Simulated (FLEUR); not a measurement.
# Magnetic state of SmP from several starts

A self-consistent run ends on one state, which hangs on the start. Several orders of SmP are started in FLEUR and their energies compared.

Calculated with FLEUR MaX-R8.1; PBE with U = 6 eV on Sm f; all-electron FLAPW, Dirac cores, scalar-relativistic bands.

### Step 1. The starting structure

Symmetry: Fm-3m, No. 225, cubic system. Conventional cell: a = 5.760 Å, b = 5.760 Å, c = 5.760 Å, α = 90.00°, β = 90.00°, γ = 90.00°. Nearest to Sm lie 6 P at 2.88 Å. P has 6 Sm at 2.88 Å nearest. Farther neighbours are not listed.

As a file:

```
Sm P
1.0
     0.00000    2.88000    2.88000
     2.88000    0.00000    2.88000
     2.88000    2.88000    0.00000
Sm P
1 1
Cartesian
  0.0000 0.0000 0.0000
  2.8800 2.8800 2.8800
```

### Step 2. Order 1, typed as ferro +

The parallel start comes first: it shows whether parallel moments hold. The U counters the self-interaction that shrinks the moments of a localised shell.

The file n_mmp_mat seeds the f occupations with whole cubic orbitals by Hund's first rule, so that the U acts from the first pass. inpgen writes inp.xml from crystal.txt; cutoffs, mixing, functional, smearing and local orbitals are then set in the file. The k list default-1 (kpts.xml, not shown) is a Γ-centred 8×8×8 mesh; where the ranks do not divide the number of points, some are split in two of half the weight.

File inp.xml:

```
<?xml version="1.0" encoding="UTF-8" standalone="no"?>
<fleurInput fleurInputVersion="0.39">
   <comment>
      SmP
   </comment>
   <calculationSetup>
      <cutoffs Kmax="3.6" Gmax="10.8" GmaxXC="10.8" numbands="0"/>
      <scfLoop itmax="130" minDistance="0.0001" maxIterBroyd="15" imix="Anderson" alpha="0.05" precondParam="0.0" spinf="2.0" sdNocoIR="T"/>
      <coreElectrons ctail="T" frcor="F" kcrel="0" coretail_lmax="0"/>
      <xcFunctional name="pbe" relativisticCorrections="F"/>
      <magnetism jspins="2"/>
      <soc l_soc="F" theta="0.0" phi="0.0" spav="F"/>
      <expertModes spex="0" secvar="F"/>
      <geometryOptimization l_f="F" forcealpha="1.0" forcemix="BFGS" epsdisp="0.00001" epsforce="0.00001"/>
      <ldaU l_linMix="F" mixParam="0.05" spinf="1.0"/>
   </calculationSetup>
   <cell>
      <bzIntegration valenceElectrons="21.0" mode="hist" fermiSmearingEnergy="0.00110248">
         <kPointListSelection listName="default-1"/>
         <xi:include xmlns:xi="http://www.w3.org/2001/XInclude" href="kpts.xml"> </xi:include>
      </bzIntegration>
      <xi:include xmlns:xi="http://www.w3.org/2001/XInclude" href="sym.xml"> </xi:include>
      <bulkLattice scale="1.0">
         <bravaisMatrix>
            <row-1>    0.0000000000000000     5.4424112388479990     5.4424112388479990</row-1>
            <row-2>    5.4424112388479990     0.0000000000000000     5.4424112388479990</row-2>
            <row-3>    5.4424112388479990     5.4424112388479990     0.0000000000000000</row-3>
         </bravaisMatrix>
      </bulkLattice>
   </cell>
   <atomSpecies>
      <species name="Samarium (5.001" element="Sm" atomicNumber="62">
         <mtSphere radius="2.8" gridPoints="925" logIncrement="0.014"/>
         <atomicCutoffs lmax="10" lnonsphr="8"/>
         <electronConfig flipSpins="F">
            <coreConfig>(1s1/2) (2s1/2) (2p1/2) (2p3/2) (3s1/2) (3p1/2) (3p3/2) (4s1/2) (3d3/2) (3d5/2) (4p1/2) (4p3/2) (4d3/2) (4d5/2)</coreConfig>
            <valenceConfig>(5s1/2) (5p1/2) (5p3/2) (6s1/2) (4f5/2) (4f7/2)</valenceConfig>
            <stateOccupation state="(4f5/2)" spinUp="2.0719285714286" spinDown="0.4995"/>
            <stateOccupation state="(4f7/2)" spinUp="3.4285714285714" spinDown="0.0"/>
         </electronConfig>
         <energyParameters s="6" p="6" d="5" f="4"/>
         <ldaU l="3" U="6.0" J="0.0" l_amf="F"/>
         <lo type="SCLO" l="0" n="5" eDeriv="0"/>
         <lo type="SCLO" l="1" n="5" eDeriv="0"/>
      </species>
      <species name="Phosphorous (P)" element="P" atomicNumber="15">
         <mtSphere radius="2.09" gridPoints="691" logIncrement="0.017"/>
         <atomicCutoffs lmax="8" lnonsphr="6"/>
         <electronConfig flipSpins="F">
            <coreConfig>(1s1/2) (2s1/2) (2p1/2) (2p3/2)</coreConfig>
            <valenceConfig>(3s1/2) (3p1/2) (3p3/2)</valenceConfig>
            <stateOccupation state="(3p1/2)" spinUp="0.500000" spinDown="0.500000"/>
            <stateOccupation state="(3p3/2)" spinUp="1.000000" spinDown="1.000000"/>
         </electronConfig>
         <energyParameters s="3" p="3" d="3" f="4"/>
      </species>
   </atomSpecies>
   <atomGroups>
      <atomGroup species="Samarium (5.001">
         <relPos label="                   1">.0000000000 .0000000000 .0000000000</relPos>
         <force calculate="T" relaxXYZ="TTT"/>
      </atomGroup>
      <atomGroup species="Phosphorous (P)">
         <relPos label="                   2">1.000/2.000 1.000/2.000 1.000/2.000</relPos>
         <force calculate="T" relaxXYZ="TTT"/>
      </atomGroup>
   </atomGroups>
   <output dos="F" band="F" slice="F">
      <bandDOS minEnergy="-.5*Htr" maxEnergy="0.5*Htr" sigma="0.015" storeEVData="T"/>
      <plotting iplot="0" polar="F">
         <plot TwoD="T" vec1="  1.0  0.0  0.0" vec2="  0.0  1.0  0.0" vec3="  0.0  0.0  1.0" zero="  0.0  0.0  0.0" file="plot"/>
      </plotting>
      <moessbauerParams electricFieldGradient="F" isomerShift="F" coreHyperfine="F" valenceHyperfine="F"/>
   </output>
</fleurInput>
```

File crystal.txt:

```
SmP
&input film=F cartesian=F /
0.00000000000  2.88000000000  2.88000000000
2.88000000000  0.00000000000  2.88000000000
2.88000000000  2.88000000000  0.00000000000
1.8897261246
1.0 1.0 1.0

2
62 0.00000000000  0.00000000000  0.00000000000 : 5.001
15 0.50000000000  0.50000000000  0.50000000000

&kpt div1=8 div2=8 div3=8 gamma=T /
```

Launch:

```sh
OMP_NUM_THREADS=1 inpgen -f crystal.txt > inpgen.log  # inp.xml is then edited as shown
OMP_NUM_THREADS=1 mpirun -n 4 fleur_MPI > fleur.log
```

The program printed:

```text
Welcome to FLEUR        (www.flapw.de)
      MaX-Release 8.1          (www.max-centre.eu)

 ========== k-point set info ==========
 Selected k-point list: default-1
 k-point list type: mesh
 0 x 0 x 0
 Number of k points: 32

 ------------Calculation Setup---------------------------
 Number of MPI-tasks      :            4
 Number of PE/node        :            4
 Number of OMP-threads    :            1
 k-points in parallel     :            4
 pe's per k-point         :            1
 No of k-point loops      :            8
 Eigenvalue solver        :       lapack
 Number of basis functions:          278
 Approximate size of matrices (H+S) per k-point:         0.001 GB
 --------------------------------------------------------
 Iteration:     1   Distance:      32.74042117 me/bohr^3
 Iteration:     2   Distance:      27.94750978 me/bohr^3
 Iteration:     3   Distance:      17.48056380 me/bohr^3
 Iteration:     4   Distance:      80.97720279 me/bohr^3
 Iteration:     5   Distance:     116.74744607 me/bohr^3
 Invalid elements in DFT+U matrix after mixing:
 Reset of history
 Iteration:     6   Distance:     116.37911223 me/bohr^3
 Iteration:     7   Distance:      55.73013339 me/bohr^3
 Iteration:     8   Distance:      47.28688729 me/bohr^3
 Iteration:     9   Distance:     102.51052459 me/bohr^3
 Iteration:    10   Distance:      53.84515323 me/bohr^3
[... 15 iterations left out ...]
 Iteration:    26   Distance:       0.82330675 me/bohr^3
 Iteration:    27   Distance:       0.82822507 me/bohr^3
 Iteration:    28   Distance:       0.04300402 me/bohr^3
 Iteration:    29   Distance:       0.26045088 me/bohr^3
 Iteration:    30   Distance:       0.00648656 me/bohr^3
 Iteration:    31   Distance:       0.03728379 me/bohr^3
 Iteration:    32   Distance:       0.00631117 me/bohr^3
 Iteration:    33   Distance:       0.00705320 me/bohr^3
 Iteration:    34   Distance:       0.00039799 me/bohr^3
 Iteration:    35   Distance:       0.00007718 me/bohr^3

 ********************************************************************
 Run finished successfully
 Stop message:
   all done
 ********************************************************************

--- out.xml (last complete iteration) ---
<iteration numberForCurrentRun="   35" overallNumber="   35">
         [... left out ...]
         <bandgap value="0.0000000000" units="eV"/>
         <sumValenceSingleParticleEnergies value="-2.4282807855" units="Htr"/>
         <FermiEnergy value="0.2770536692" units="Htr"/>
         <valenceDensity>
            <mtCharges spin="1">
               <mtCharge atomType="1" total="9.6912523" s="1.0599327" p="2.9602866" d="0.3588149" f="5.3082028"/>
               <mtCharge atomType="2" total="1.4778629" s="0.5931226" p="0.8734068" d="0.0098848" f="0.0011759"/>
            </mtCharges>
            <mtCharges spin="2">
               <mtCharge atomType="1" total="4.3702749" s="1.0553559" p="2.9449103" d="0.3334781" f="0.0320515"/>
               <mtCharge atomType="2" total="1.5879774" s="0.6033087" p="0.9748016" d="0.0087813" f="0.0008922"/>
            </mtCharges>
            <spinDependentCharge spin="1" total="13.0974703" interstitial="1.9283550" mtSpheres="11.1691152"/>
            <spinDependentCharge spin="2" total="7.9025297" interstitial="1.9442775" mtSpheres="5.9582522"/>
            <totalCharge value="21.0000000000"/>
         </valenceDensity>
         [... left out ...]
         <allElectronCharges>
            <spinDependentCharge spin="1" total="41.0974702" interstitial="1.9286634" mtSpheres="39.1688068"/>
            <spinDependentCharge spin="2" total="35.9025297" interstitial="1.9445897" mtSpheres="33.9579400"/>
            <totalCharge value="76.9999999855"/>
         </allElectronCharges>
         <magneticMomentsInMTSpheres units="muBohr">
            <globalMagMoment atomType="1" vec="0.00000   0.00000   5.32098"/>
            <localMagMoment atomType="1" vec="0.00000   0.00000   5.32098"/>
            <globalMagMoment atomType="2" vec="0.00000   0.00000  -0.11011"/>
            <localMagMoment atomType="2" vec="0.00000   0.00000  -0.11011"/>
         </magneticMomentsInMTSpheres>
         <moessbauerParams unitsHFF="kG" unitsIS="e/bohr^3" unitsEFG="Htr/bohr^2">
         </moessbauerParams>
         <totalEnergy value="   -10776.8647364588" units="Htr">
            <sumOfEigenvalues value="    -6614.8659505665">
               <coreElectrons value="-6612.4376697810"/>
               <valenceElectrons value="-2.4282807855"/>
            </sumOfEigenvalues>
            <densityCoulombPotentialIntegral value="-17933.9994082789"/>
            <densityEffectivePotentialIntegral value="-18273.2569689951"/>
            <chargeDenXCDenIntegral value="-259.8697873041"/>
            <FockExchangeEnergyValence value="0.0000000000"/>
            <FockExchangeEnergyCore value="0.0000000000"/>
            <atomTypeDependentContributions atomType="1">
               <electronNucleiInteractionDifferentMTs value="12767.5252727598"/>
               <MadelungTerm value="-29.4307662614"/>
            </atomTypeDependentContributions>
            <atomTypeDependentContributions atomType="2">
               <electronNucleiInteractionDifferentMTs value="403.4044208305"/>
               <MadelungTerm value="-8.5244106408"/>
            </atomTypeDependentContributions>
            <dftUCorrection value="-0.4986070486"/>
            <tkbTimesEntropy value="0.0014329804"/>
            <freeEnergy value="-10776.8661694392"/>
            <extrapolationTo0K value="-10776.8654529490"/>
         </totalEnergy>
         <ldaUDensityMatrix>
            <densityMatrixFor spin="1" atomType="1" uIndex="1" l="3" U="6.00000000" J="0.00000000">
               (+0.65259,+0.00000) (+0.00000,+0.00000) (+0.00000,+0.00000) (+0.00000,+0.00000) (-0.26076,+0.00000) (+0.00000,+0.00000) (+0.00000,+0.00000)
               (+0.00000,+0.00000) (+0.98897,+0.00000) (+0.00000,+0.00000) (+0.00000,+0.00000) (+0.00000,+0.00000) (+0.00025,+0.00000) (+0.00000,+0.00000)
               (+0.00000,+0.00000) (+0.00000,+0.00000) (+0.78724,+0.00000) (+0.00000,+0.00000) (+0.00000,+0.00000) (+0.00000,+0.00000) (-0.26076,+0.00000)
               (+0.00000,+0.00000) (+0.00000,+0.00000) (+0.00000,+0.00000) (+0.45060,+0.00000) (+0.00000,+0.00000) (+0.00000,+0.00000) (+0.00000,+0.00000)
               (-0.26076,+0.00000) (+0.00000,+0.00000) (+0.00000,+0.00000) (+0.00000,+0.00000) (+0.78724,+0.00000) (+0.00000,+0.00000) (+0.00000,+0.00000)
               (+0.00000,+0.00000) (+0.00025,+0.00000) (+0.00000,+0.00000) (+0.00000,+0.00000) (+0.00000,+0.00000) (+0.98897,+0.00000) (+0.00000,+0.00000)
               (+0.00000,+0.00000) (+0.00000,+0.00000) (-0.26076,+0.00000) (+0.00000,+0.00000) (+0.00000,+0.00000) (+0.00000,+0.00000) (+0.65259,+0.00000)
            </densityMatrixFor>
            <densityMatrixFor spin="2" atomType="1" uIndex="1" l="3" U="6.00000000" J="0.00000000">
               (+0.00592,+0.00000) (+0.00000,+0.00000) (+0.00000,+0.00000) (+0.00000,+0.00000) (+0.00246,+0.00000) (+0.00000,+0.00000) (+0.00000,+0.00000)
               (+0.00000,+0.00000) (+0.00155,+0.00000) (+0.00000,+0.00000) (+0.00000,+0.00000) (+0.00000,+0.00000) (+0.00120,+0.00000) (+0.00000,+0.00000)
               (+0.00000,+0.00000) (+0.00000,+0.00000) (+0.00465,+0.00000) (+0.00000,+0.00000) (+0.00000,+0.00000) (+0.00000,+0.00000) (+0.00246,+0.00000)
               (+0.00000,+0.00000) (+0.00000,+0.00000) (+0.00000,+0.00000) (+0.00782,+0.00000) (+0.00000,+0.00000) (+0.00000,+0.00000) (+0.00000,+0.00000)
               (+0.00246,+0.00000) (+0.00000,+0.00000) (+0.00000,+0.00000) (+0.00000,+0.00000) (+0.00465,+0.00000) (+0.00000,+0.00000) (+0.00000,+0.00000)
               (+0.00000,+0.00000) (+0.00120,+0.00000) (+0.00000,+0.00000) (+0.00000,+0.00000) (+0.00000,+0.00000) (+0.00155,+0.00000) (+0.00000,+0.00000)
               (+0.00000,+0.00000) (+0.00000,+0.00000) (+0.00246,+0.00000) (+0.00000,+0.00000) (+0.00000,+0.00000) (+0.00000,+0.00000) (+0.00592,+0.00000)
            </densityMatrixFor>
         </ldaUDensityMatrix>
         <ldaUDensityMatrixConvergence>
            <distance spin="1" distance="0.000003"/>
            <distance spin="2" distance="0.000000"/>
         </ldaUDensityMatrixConvergence>
         <densityConvergence units="me/bohr^3">
            <chargeDensity spin="1" distance="0.0000481512"/>
            <chargeDensity spin="2" distance="0.0000384003"/>
            <overallChargeDensity distance="0.0000403754"/>
            <spinDensity distance="0.0000771755"/>
         </densityConvergence>
      </iteration>
```

Run time: 28 s. Hardware: 4 MPI ranks of Arm Neoverse V1, shared host; peak memory 0.26 GiB; 1.9 min of CPU time.

This step gave:

```yaml
free_energy: -293253.4679 eV
program_s_band_gap_on_this_mesh_in_a_metal_only_a_level_spacing: 0 eV
magnetization: 5.195 μB
final_state: ferromagnetic, with opposed induced moments
largest_moment: 5.321 μB
```

After 35 cycles the largest moment stands at 5.32 μB.

[end of part 1 of 2]

[Logs and program files are shortened in this print: banners, set-up blocks, solver, clock and traceback lines can be left out without a mark of their own.]

[Logs are printed without paths, hosts, clocks, repeated set-up lines and the standing remarks that a program may print on its own settings, such as how far it seeks lower states.]

[Hosts, paths, dates, database ids (printed as entryN), source tags and the programs' standing remarks are cut or masked in the printed files.]

[Where a cell is said to come from a database of computed structures, the database is the Materials Project.]
